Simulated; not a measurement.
# SrMn2P2: which magnetic order is lowest

A self-consistent run ends on one state, which hangs on the start. Several orders of SrMn2P2 are therefore started and their energies compared.

Program: an electronic-structure code. Level of theory: PBEsol; plane-wave spin-polarised DFT, collinear, default PAW files, self-consistent single point. Results are calculated unless marked as measured.

## Step 1: Set-up

It takes space group P-3m1 (No. 164, trigonal). The conventional cell has a = 3.852 Å, b = 3.852 Å, c = 7.126 Å, α = 90.00°, β = 90.00°, γ = 120.00°. Sr has 6 P at 3.06 Å nearest. Nearest to Mn lie 4 P at 2.27 to 2.32 Å. Nearest to P lie 4 Mn at 2.27 to 2.32 Å and 3 Sr at 3.06 Å. Farther neighbours are not listed.

## Step 2: Order 1, typed as ferro ++

A self-consistent run from these starting moments shows which magnetic state they lead to.

All moments start parallel, the simplest order.

input.yaml

```yaml
crystal:
  lattice:
    - [3.8517263772, 0.0, 0.0]
    - [-1.9258631886, 3.3356928911, 0.0]
    - [0.0, 0.0, 7.125747]
  atoms:
    - { symbol: Sr, position: [0.0, 0.0, 0.0] }
    - { symbol: Mn, position: [0.66666667, 0.33333333, 0.387774], spin: 3.5 }
    - { symbol: Mn, position: [0.33333333, 0.66666667, 0.612226], spin: 3.5 }
    - { symbol: P, position: [0.66666667, 0.33333333, 0.705941] }
    - { symbol: P, position: [0.33333333, 0.66666667, 0.294059] }
magnetization:
  spin_polarized: true
kpoints:
  mp_grid: { grid: [14, 14, 6] }
hamiltonian:
  xc: pbesol
scf:
  occupations: { method: fermi_dirac, width: 0.15 }
  lower_state_search: "off"
checkpoint:
  write: ground.run
  compress: false
  write_wavefunctions: false
  write_every: 100000
```

Launch:

```
$ dft run input.yaml --threads 8 --pin off --max-ram 15360MiB --backend cpu --events-out ev --progress --plain --runs-dir out
```

Numbers of over 12 decimals in the logs are rounded to 6 here.

Output:

```text
band count auto-derived: 36 (N_el = 50.0; filled up to band 25; 35 by the electrons, moments and atoms)
Engine: dft, aarch64-unknown-linux-gnu
Pseudopotentials: kind: paw
Pseudopotential: Sr, paw, valence charge 10, recommended cutoff 420 eV (normal), Sr.paw
Pseudopotential: Mn, paw, valence charge 15, recommended cutoff 420 eV (normal), Mn.paw
Pseudopotential: P, paw, valence charge 5, recommended cutoff 420 eV (normal), P.paw
Functional definition: PBEsol
  exchange = pbesol_x
  correlation = pbesol_c
Crystal: 5 atoms, lattice volume = 91.553 Å³
Basis set: ecut = 420 eV, 1811 PW (Γ)
Bands: 36, of which v1, the nominal top of the filled ones, is band 25 counted from 1 (24 counted from 0)
Symmetry: 12 space group operations
Space group: P-3m1 (ITA 164), of the structure as read, at distance tolerance 4.5e-5 Å
Magnetic group: BNS 164.85 (UNI 1315), of the structure as read, at distance tolerance 4.5e-5 Å
k-points: 128 of 1176
Non-local potential: Sr, projectors of the file, l = 0: 3, l = 1: 2, l = 2: 2
Non-local potential: Mn, projectors of the file, l = 0: 3, l = 1: 2, l = 2: 3, l = 3: 1
Non-local potential: P, projectors of the file, l = 0: 2, l = 1: 2, l = 2: 2
PAW form: soft (Blöchl's): semilocal exchange-correlation on the pseudo side does not see the compensation charge
PAW frozen core: Sr, regenerated for the run's functional, and the local potential with it (the file was generated under x = pbe(κ = 0.804, μ = 0.219515), c = pbe(β = 0.066725))
PAW frozen core: Mn, regenerated for the run's functional, and the local potential with it (the file was generated under x = pbe(κ = 0.804, μ = 0.219515), c = pbe(β = 0.066725))
PAW frozen core: P, regenerated for the run's functional, and the local potential with it (the file was generated under x = pbe(κ = 0.804, μ = 0.219515), c = pbe(β = 0.066725))
PAW one-centre angular grid: Sr, 110 points (default); XC on 64 Gauss nodes
PAW one-centre angular grid: Mn, 590 points (default); XC on 64 Gauss nodes
PAW one-centre angular grid: P, 110 points (default); XC on 64 Gauss nodes
Initial density: superposition of atomic densities (chi_scale 0.1, normalization cell, long waves kept (reshape's long-wave potential 0.15 eV rms))
Starting moments: Σ|m| = 7 μB on 2 of 5 sites
Initial wavefunctions: pseudopotential atomic-orbital guess
Functional: x = pbesol(κ = 0.804, μ = 0.123457), c = pbesol(β = 0.046)
SCF iter   1: F=—  HF=-12713.452092 eV  |F-HF|=—  |Δ(HF+E_count)|=         —  Δρ=4.46e-2 (↑4.46e-2 ↓2.55e-2)  dr2=4.13e0  dr2_m=7.57e-1  M=5.393 μB ∫|m|=5.969 μB  β_m=0.30  ethr=3.10e-3  ⟨swp⟩=8.6  Hψ=49503  notcnv=0
preconditioner: auto → Kerker (q_TF=auto, 2.467 Å⁻¹)  [metal: Δε(μ)=0.002 eV  Ē_g=9.685 eV  σ=0.150 eV  W_gap=0.00  n_scr=22 (ndim 8)  ℏωp=22.0 eV  f_vac=0.000  D(μ)=4.57/eV (n_scr^D=36)]
spin=Collinear: Kerker preconditioning applied to the charge; magnetization (m = ρ↑ − ρ↓) channel mixes plain (no charge-response kernel on spin).
SCF iter   2: F=—  HF=-12713.173854 eV  |F-HF|=—  |Δ(HF+E_count)|=   2.78e-1  Δρ=3.41e-2 (↑2.85e-2 ↓3.41e-2)  dr2=1.62e0  dr2_m=6.82e-1  M=5.334 μB ∫|m|=5.953 μB  β_m=0.30  ethr=3.10e-3  ⟨swp⟩=2.5  Hψ=13546  notcnv=0  defer=40
Mixer restart at iter 2: flushing history
spin-set hold released at iteration 2 (the charge has settled, or the pull on large starting moments outlasts its swing): the magnetisation degrees of freedom join the quasi-Newton model from the next iteration; the mixer history was flushed
SCF iter   3: F=—  HF=-12713.129895 eV  |F-HF|=—  |Δ(HF+E_count)|=   4.40e-2  Δρ=2.81e-2 (↑2.66e-2 ↓2.81e-2)  dr2=1.06e0  dr2_m=5.41e-1  M=5.140 μB ∫|m|=5.767 μB  β_m=0.41  ethr=3.10e-3  ⟨swp⟩=2.0  Hψ=10948  notcnv=0  defer=40
SCF iter   4: F=—  HF=-12713.175955 eV  |F-HF|=—  |Δ(HF+E_count)|=   4.61e-2  Δρ=2.27e-2 (↑5.09e-3 ↓2.27e-2)  dr2=5.96e-1  dr2_m=9.71e-2  M=4.539 μB ∫|m|=5.180 μB  β_m=0.48  ethr=2.13e-3  ⟨swp⟩=3.4  Hψ=14749  notcnv=0  defer=47
SCF iter   5: F=—  HF=-12713.137312 eV  |F-HF|=—  |Δ(HF+E_count)|=   3.86e-2  Δρ=8.49e-3 (↑8.49e-3 ↓3.94e-3)  dr2=5.12e-2  dr2_m=1.85e-2  M=4.148 μB ∫|m|=4.737 μB  β_m=0.72  ethr=1.19e-3  ⟨swp⟩=2.8  Hψ=15910  notcnv=0  defer=128
SCF iter   6: F=—  HF=-12713.138648 eV  |F-HF|=—  |Δ(HF+E_count)|=   1.34e-3  Δρ=3.63e-3 (↑3.63e-3 ↓1.85e-3)  dr2=5.91e-3  dr2_m=5.33e-3  M=4.083 μB ∫|m|=4.624 μB  β_m=0.86  ethr=1.02e-4  ⟨swp⟩=2.5  Hψ=15187  notcnv=0  defer=128
SCF iter   7: F=—  HF=-12713.140414 eV  |F-HF|=—  |Δ(HF+E_count)|=   1.77e-3  Δρ=7.30e-4 (↑4.74e-4 ↓7.30e-4)  dr2=1.12e-3  dr2_m=2.21e-4  M=4.000 μB ∫|m|=4.511 μB  β_m=0.93  ethr=1.18e-5  ⟨swp⟩=2.6  Hψ=15554  notcnv=0  defer=128
SCF iter   8: F=—  HF=-12713.140475 eV  |F-HF|=—  |Δ(HF+E_count)|=   6.10e-5  Δρ=4.52e-4 (↑3.06e-4 ↓4.52e-4)  dr2=7.02e-4  dr2_m=9.33e-6  M=3.977 μB ∫|m|=4.484 μB  β_m=0.92  ethr=2.24e-6  ⟨swp⟩=1.5  Hψ=10125  notcnv=0  defer=128
SCF iter   9: F=—  HF=-12713.140413 eV  |F-HF|=—  |Δ(HF+E_count)|=   6.11e-5  Δρ=9.61e-5 (↑9.61e-5 ↓8.16e-5)  dr2=5.04e-5  dr2_m=2.92e-7  M=3.971 μB ∫|m|=4.478 μB  β_m=0.96  ethr=1.40e-6  ⟨swp⟩=1.0  Hψ=9091  notcnv=0  defer=128
SCF iter  10: F=—  HF=-12713.140417 eV  |F-HF|=—  |Δ(HF+E_count)|=   3.21e-6  Δρ=3.52e-5 (↑3.52e-5 ↓2.34e-5)  dr2=2.61e-6  dr2_m=1.69e-7  M=3.970 μB ∫|m|=4.477 μB  β_m=0.98  ethr=1.01e-7  ⟨swp⟩=1.8  Hψ=10543  notcnv=0  defer=126
SCF iter  11: F=—  HF=-12713.140417 eV  |F-HF|=—  |Δ(HF+E_count)|=   2.65e-7  Δρ=6.30e-6 (↑5.79e-6 ↓6.30e-6)  dr2=1.31e-7  dr2_m=3.62e-9  M=3.970 μB ∫|m|=4.477 μB  β_m=0.99  ethr=5.21e-9  ⟨swp⟩=2.2  Hψ=13872  notcnv=0  defer=126
SCF iter  12: F=-12713.140417 eV  HF=-12713.140417 eV  |F-HF|=4.13e-8  |Δ(HF+E_count)|=   3.88e-8  Δρ=3.40e-6 (↑3.23e-6 ↓3.40e-6)  dr2=5.74e-8  dr2_m=1.45e-10  M=3.970 μB ∫|m|=4.477 μB  ethr=2.00e-10  ⟨swp⟩=2.4  Hψ=16920  notcnv=0
SCF 1 converged in 12 iterations: F = -12713.140417 eV  dr2 = 5.74e-8
  greatest PAW one-centre occupation: 1.001 electrons in one spin orbital (limit 2), on the Mn atom at site 2 (counted from 0), in its partial waves of l = 1
SCF converged after 12 iterations
Magnetization: 3.9701 μB (26.9851 up, 23.0149 down)
Absolute magnetization: 4.4778 μB (∫|ρ↑−ρ↓|, with the PAW one-centre terms)
Spin contamination: 0.1434 ħ² per cell (⟨S²⟩ above its minimum at these occupations)
Per-site moments (μB) at R_I (Å): [(-0.000606121, 1.260383), (1.891977, 0.935211), (1.891977, 0.935211), (-0.078499, 0.935211), (-0.078499, 0.935211)]
Free energy (F): -12713.140417 eV
Harris-Foulkes:  -12713.140417 eV  (|F-HF|=4.13e-8)
Internal energy: -12712.857925 eV  (E = F + TS)
E sigma→0 (E₀):  -12712.999171 eV
Entropy (-TS):   -0.282492 eV (-56.498 meV/atom)
Fermi energy:    10.803635 eV
--- Per-component energies (eV) ---
  E_band       = -614.269449
  E_kinetic    = 1003.895179
  E_local      = -6415.015565  (includes V_loc(G=0)·N_el)
  E_nonlocal   = 756.618825
  E_hartree    = 2635.455212
  E_xc         = -522.608770
  E_vxc        = -577.347854  (∫ρ·V_xc dr)
  E_paw        = -6293.874964  (= ΣΔE_a)
  E_vpaw       = -653.309666  (= ΣTr[D̂ρ^β])
  E_aug_tail   = -0.000015  (compensation charges beyond the density's cutoff)
  E_ewald      = -3877.893667
  E_core_change = 0.565840  (= ΣΔE_core)
  E_smearing   = -0.282492  (= −TS)
  E_closure    = -0.000000  (closes the sum)
  Σ components = -12713.140417   (vs F -12713.140417, Δ=0.00e0)
```

Elapsed: 9.2 s, on 8 threads of Arm Neoverse V1, shared host; peak memory 0.86 GiB.

In the SCF lines HF is the Harris–Foulkes energy and dr2 the Hartree energy of the density residual, in eV; the loop may stop once dr2 is under the threshold and the program's other checks hold. Hψ counts applications of the Hamiltonian.

Site moment by atom:

```csv
atom,site moment (μB)
Sr1,0.00
Mn2,1.89
Mn3,1.89
P4,-0.08
P5,-0.08
```

The run ends ferromagnetic, with moments up to 1.89 μB.

## Step 3: Start 2: antiferro +−

Opposed moments come next; the k mesh has the same density, so that energies compare.

Edit input.yaml of step 2 so:

```diff
@@ -8,3 +8,3 @@
     - { symbol: Mn, position: [0.66666667, 0.33333333, 0.387774], spin: 3.5 }
-    - { symbol: Mn, position: [0.33333333, 0.66666667, 0.612226], spin: 3.5 }
+    - { symbol: Mn, position: [0.33333333, 0.66666667, 0.612226], spin: -3.5 }
     - { symbol: P, position: [0.66666667, 0.33333333, 0.705941] }
```

Output:

```text
[...]
Crystal: 5 atoms, lattice volume = 91.553 Å³
Basis set: ecut = 420 eV, 1811 PW (Γ)
Bands: 36, of which v1, the nominal top of the filled ones, is band 25 counted from 1 (24 counted from 0)
Symmetry: 6 space group operations
[...]
k-points: 128 of 1176 (time reversal used)
[...]
Starting moments: Σ|m| = 7 μB on 2 of 5 sites
Starting magnetic order: antiferromagnet; an inversion exchanges its spin sublattices: spin-degenerate at every k-point
[...]
SCF iter   1: F=—  HF=-12713.812946 eV  |F-HF|=—  |Δ(HF+E_count)|=         —  Δρ=2.78e-2 (↑2.78e-2 ↓2.78e-2)  dr2=4.05e0  dr2_m=2.81e-1  M=-0.000 μB ∫|m|=6.424 μB  β_m=0.30  ethr=3.10e-3  ⟨swp⟩=8.3  Hψ=51434  notcnv=0  defer=8
[...]
SCF iter  14: F=-12713.228302 eV  HF=-12713.228302 eV  |F-HF|=9.55e-9  |Δ(HF+E_count)|=   1.84e-8  Δρ=1.72e-6 (↑1.72e-6 ↓1.28e-6)  dr2=1.07e-8  dr2_m=6.04e-11  M=0.000 μB ∫|m|=5.681 μB  ethr=2.00e-10  ⟨swp⟩=2.2  Hψ=16754  notcnv=0
SCF 1 converged in 14 iterations: F = -12713.228302 eV  dr2 = 1.07e-8
[...]
SCF converged after 14 iterations
Magnetization: 0.0000 μB (25.0000 up, 25.0000 down)
Absolute magnetization: 5.6814 μB (∫|ρ↑−ρ↓|, with the PAW one-centre terms)
[...]
Per-site moments (μB) at R_I (Å): [(2.4207829216826607e-7, 1.260383), (2.392943, 0.935211), (-2.392944, 0.935211), (0.026960, 0.935211), (-0.026960, 0.935211)]
Free energy (F): -12713.228302 eV
[...]
Internal energy: -12712.966127 eV  (E = F + TS)
E sigma→0 (E₀):  -12713.097215 eV
Entropy (-TS):   -0.262174 eV (-52.435 meV/atom)
Fermi energy:    10.878840 eV
[...]
```

The job ended after 14 s (8 threads; peak memory 0.88 GiB).

Site moment by atom:

```csv
atom,site moment (μB)
Sr1,0.00
Mn2,2.39
Mn3,-2.39
P4,0.03
P5,-0.03
```

The run ends antiferromagnetic, with moments up to 2.39 μB, 17.6 meV an atom below the first run in free energy.

## Step 4: Order 3, typed as antiferro q=(0,1/2,1/2) +−−+

Wavevectors q are in fractions of the reciprocal vectors of the first cell as typed.

This order needs a doubled cell of 10 atoms.

input.yaml, the sections that differ from step 3:

```yaml
crystal:
  lattice:
    - [3.8517263772, 0.0, 0.0]
    - [-3.8517263772, 6.6713857822, 0.0]
    - [-1.9258631886, 3.3356928911, 7.125747]
  atoms:
    - { symbol: Sr, position: [0.0, 0.0, 0.0] }
    - { symbol: Sr, position: [0.0, 0.5, 0.0] }
    - { symbol: Mn, position: [0.66666667, 0.972779665, 0.387774], spin: 3.5 }
    - { symbol: Mn, position: [0.66666667, 0.472779665, 0.387774], spin: -3.5 }
    - { symbol: Mn, position: [0.33333333, 0.027220335, 0.612226], spin: -3.5 }
    - { symbol: Mn, position: [0.33333333, 0.527220335, 0.612226], spin: 3.5 }
    - { symbol: P, position: [0.66666667, 0.813696165, 0.705941] }
    - { symbol: P, position: [0.66666667, 0.313696165, 0.705941] }
    - { symbol: P, position: [0.33333333, 0.186303835, 0.294059] }
    - { symbol: P, position: [0.33333333, 0.686303835, 0.294059] }
kpoints:
  mp_grid: { grid: [13, 13, 13] }
# magnetization, hamiltonian, scf, checkpoint: as in step 3
```

Output:

```text
[...]
Crystal: 10 atoms, lattice volume = 183.106 Å³
Basis set: ecut = 420 eV, 3595 PW (Γ)
Bands: 70, of which v1, the nominal top of the filled ones, is band 50 counted from 1 (49 counted from 0)
Symmetry: 4 space group operations
[...]
k-points: 595 of 2197
[...]
Starting moments: Σ|m| = 14 μB on 4 of 10 sites
[...]
Free energy (F): -25426.238222 eV
[...]
Internal energy: -25425.577724 eV  (E = F + TS)
E sigma→0 (E₀):  -25425.907973 eV
Entropy (-TS):   -0.660498 eV (-66.050 meV/atom)
Fermi energy:    10.840461 eV
[...]
[key lines of the parts left out:]
SCF converged after 13 iterations
Magnetization: 0.0000 μB (50.0000 up, 50.0000 down)
```

It took 84 s on 8 threads; peak memory 7.1 GiB.

Site moment by atom:

```csv
atom,site moment (μB)
Sr1,0.00
Sr2,0.00
Mn3,2.11
Mn4,-2.11
Mn5,-2.11
Mn6,2.11
P7,-0.01
P8,0.01
P9,0.01
P10,-0.01
```

The run ends antiferromagnetic, with moments up to 2.11 μB, 4.26 meV an atom above the first run in free energy.

## Step 5: Start 4: antiferro q=(0,1/2,0) +−−+

The density is converged from the given moments; the state reached depends on that start.

The cell is doubled to 10 atoms to hold this order.

This run holds the same structure in another cell (c 8.100 → 7.126 Å, α 61.6 → 90.0°, β 103.8 → 90.0°).

input.yaml, the sections that differ from step 4:

```yaml
crystal:
  lattice:
    - [3.8517263772, 0.0, 0.0]
    - [-3.8517263772, 6.6713857822, 0.0]
    - [0.0, 0.0, 7.125747]
  atoms:
    - { symbol: Sr, position: [0.0, 0.0, 0.0] }
    - { symbol: Sr, position: [0.0, 0.5, 0.0] }
    - { symbol: Mn, position: [0.66666667, 0.166666665, 0.387774], spin: 3.5 }
    - { symbol: Mn, position: [0.66666667, 0.666666665, 0.387774], spin: -3.5 }
    - { symbol: Mn, position: [0.33333333, 0.333333335, 0.612226], spin: -3.5 }
    - { symbol: Mn, position: [0.33333333, 0.833333335, 0.612226], spin: 3.5 }
    - { symbol: P, position: [0.66666667, 0.166666665, 0.705941] }
    - { symbol: P, position: [0.66666667, 0.666666665, 0.705941] }
    - { symbol: P, position: [0.33333333, 0.333333335, 0.294059] }
    - { symbol: P, position: [0.33333333, 0.833333335, 0.294059] }
kpoints:
  mp_grid: { grid: [14, 7, 6] }
# magnetization, hamiltonian, scf, checkpoint: as in step 4
```

Output:

```text
[...]
Crystal: 10 atoms, lattice volume = 183.106 Å³
Basis set: ecut = 420 eV, 3581 PW (Γ)
Bands: 70, of which v1, the nominal top of the filled ones, is band 50 counted from 1 (49 counted from 0)
Symmetry: 4 space group operations
[...]
k-points: 176 of 588
[...]
Starting moments: Σ|m| = 14 μB on 4 of 10 sites
[...]
Per-site moments (μB) at R_I (Å): [(-0.00746663, 1.260383), (0.00746663, 1.260383), (2.114281, 0.935211), (-2.114281, 0.935211), (-2.114281, 0.935211), (2.114281, 0.935211), (-0.0057239, 0.935211), (0.0057239, 0.935211), (0.0057239, 0.935211), (-0.0057239, 0.935211)]
Free energy (F): -25426.240940 eV
[...]
Internal energy: -25425.580911 eV  (E = F + TS)
E sigma→0 (E₀):  -25425.910925 eV
Entropy (-TS):   -0.660029 eV (-66.003 meV/atom)
Fermi energy:    10.837488 eV
[...]
[key lines of the parts left out:]
SCF converged after 13 iterations
Magnetization: 0.0000 μB (50.0000 up, 50.0000 down)
```

Elapsed: 28 s, on 8 threads; peak memory 2.7 GiB.

The run ends antiferromagnetic, with moments up to 2.11 μB, 3.99 meV an atom above the first run in free energy.

(Continued in part 2 of 2.)

[Logs and program files are shortened in this print: banners, set-up blocks, solver, clock and traceback lines can be left out without a mark of their own.]

[Logs are printed without paths, hosts, clocks, repeated set-up lines and the standing remarks that a program may print on its own settings, such as how far it seeks lower states.]

[Hosts, paths, dates, database ids (printed as entryN), source tags and the programs' standing remarks are cut or masked in the printed files.]

[Where a cell is said to come from a database of computed structures, the database is the Materials Project.]
